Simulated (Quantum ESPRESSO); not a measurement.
# BaAs2Pd2 (P4/mmm): zone-centre phonons

Which modes does BaAs2Pd2 (P4/mmm) have at the zone centre?

Main program and level: Quantum ESPRESSO 7.5; DFT LDA, scalar-relativistic, plane waves, GBRV ultrasoft pseudopotentials.

### Step 1. The starting structure

The structure is tetragonal, space group P4/mmm (No. 123). Conventional cell: a = 4.376 Å, b = 4.376 Å, c = 5.785 Å, α = 90.00°, β = 90.00°, γ = 90.00°. Nearest to Ba lie 8 As at 3.48 Å and 8 Pd at 3.63 Å. Nearest to As lie 4 Pd at 2.55 Å and 2 As at 2.60 to 3.19 Å and 4 Ba at 3.48 Å. Nearest to Pd lie 4 As at 2.55 Å and 4 Pd at 3.09 Å and 4 Ba at 3.63 Å. Farther neighbours are not listed.

As a file:

```cif
data_structure
_symmetry_space_group_name_H-M 'P4/mmm'
_symmetry_Int_Tables_number 123
_cell_length_a 4.3761
_cell_length_b 4.3761
_cell_length_c 5.7855
_cell_angle_alpha 90.000
_cell_angle_beta 90.000
_cell_angle_gamma 90.000
_cell_volume 110.80
loop_
_atom_site_label
_atom_site_type_symbol
_atom_site_symmetry_multiplicity
_atom_site_Wyckoff_symbol
_atom_site_fract_x
_atom_site_fract_y
_atom_site_fract_z
_atom_site_occupancy
Ba1 Ba 1 a 0.00000 0.00000 0.00000 1
As1 As 2 h 0.50000 0.50000 0.72471 1
Pd1 Pd 2 e 0.50000 0.00000 0.50000 1
```

### Step 2. A probe with smearing

Before anything dear is run, a loose run with smearing shows whether this is a metal and how far the cell is from rest.

Input file probe.in:

```
 &control
    calculation='scf',
    prefix='x',
    outdir='./tmp',
    pseudo_dir='./pseudo',
    tprnfor=.true.,
    tstress=.true.,
    verbosity='high',
 /
 &system
    ibrav=0,
    nat=5,
    ntyp=3,
    ecutwfc=40.0,
    ecutrho=240.0,
    occupations='smearing',
    smearing='gaussian',
    degauss=0.01,
 /
 &electrons
    conv_thr=1.0d-07,
    mixing_beta=0.7,
    electron_maxstep=100,
 /
ATOMIC_SPECIES
 Ba    137.3270  Ba.upf
 As     74.9216  As.upf
 Pd    106.4200  Pd.upf
CELL_PARAMETERS angstrom
     4.376142440    0.000000000    0.000000000
     0.000000000    4.376142440    0.000000000
     0.000000000    0.000000000    5.785475940
ATOMIC_POSITIONS crystal
 Ba     0.000000000   0.000000000   0.000000000
 As     0.500000000   0.500000000   0.724706840
 As     0.500000000   0.500000000   0.275293160
 Pd     0.500000000   0.000000000   0.500000000
 Pd     0.000000000   0.500000000   0.500000000
K_POINTS automatic
 4 4 4 0 0 0
```

The run is started by

```bash
$ OMP_NUM_THREADS=1 mpirun -n 4 pw.x -nk 4 -in probe.in > probe.out
```

The runs that follow: relaxing the cell and atoms; ground state; linear response at Γ; zone-centre analysis; sum rules set otherwise: a sum rule for molecules or wires on a crystal. Settings of the main run: cutoff 40 Ry, 4×4×4 k-mesh, Marzari-Vanderbilt occupations, smearing width 0.02 Ry, response threshold 1.00e-18, q point (0, 0, 0).

**Question.** What will these runs give for the highest optical zone-centre mode?

At the LDA level the optical modes of BaAs2Pd2 (P4/mmm) at the zone centre run from 73 to 207 cm⁻¹. Of the 12 optical modes, 8 are infrared active alone, 1 is silent and 3 are Raman active alone; inversion symmetry keeps the two sets apart. These are harmonic frequencies at zero temperature: anharmonic shifts and linewidths and thermal expansion are left out.

| Property | Result |
| --- | --- |
| volume per atom | 20.2 Å³ |
| highest optical zone-centre mode (no LO-TO term) | 207.3 cm⁻¹ |
| lowest optical zone-centre mode | 73.2 cm⁻¹ |
| imaginary optical modes at the zone centre (no q mesh in this session) | none |

Spin-orbit coupling is left out, which can matter for the heavy elements here. In a metal the frequencies hang on the k mesh and the smearing, most of all near Kohn anomalies. The structure comes from a database and need not be the phase that is stable at ambient conditions.

Wall times in the study that this comes from, which may hold more runs than are used here (LDA, BaAs2Pd2, 5 atoms, k-mesh 4×4×4), on shared hosts:

| program | run | cutoff | hardware | runs | wall time |
| --- | --- | --- | --- | --- | --- |
| Quantum ESPRESSO's pw.x | SCF | 40 Ry | 4 MPI ranks of Arm Neoverse V1 | 2 | 19 to 21 s each |
| Quantum ESPRESSO's pw.x | cell relaxation | 48 Ry | 4 MPI ranks of Arm Neoverse V1 | 1 | 5 min |
| Quantum ESPRESSO's ph.x | phonons by linear response | 40 Ry | 4 MPI ranks of Arm Neoverse V1 | 1 | 12 min |
| Quantum ESPRESSO's dynmat.x | zone-centre modes, IR and Raman | 40 Ry | 1 thread of Arm Neoverse V1 | 1 | 0.45 s |
| Quantum ESPRESSO's dynmat.x | zone-centre modes, IR and Raman (altered settings) | 40 Ry | 1 thread of Arm Neoverse V1 | 1 | 0.46 s |

Each time is that of one step. Some steps read the files of earlier runs, which need not all be listed here.

[Host names and launcher messages were left out of these logs when they were recorded.]

[Logs are printed without paths, hosts, clocks, repeated set-up lines and the standing remarks that a program may print on its own settings, such as how far it seeks lower states.]

[Hosts, paths, dates, database ids (printed as entryN), source tags and the programs' standing remarks are cut or masked in the printed files.]
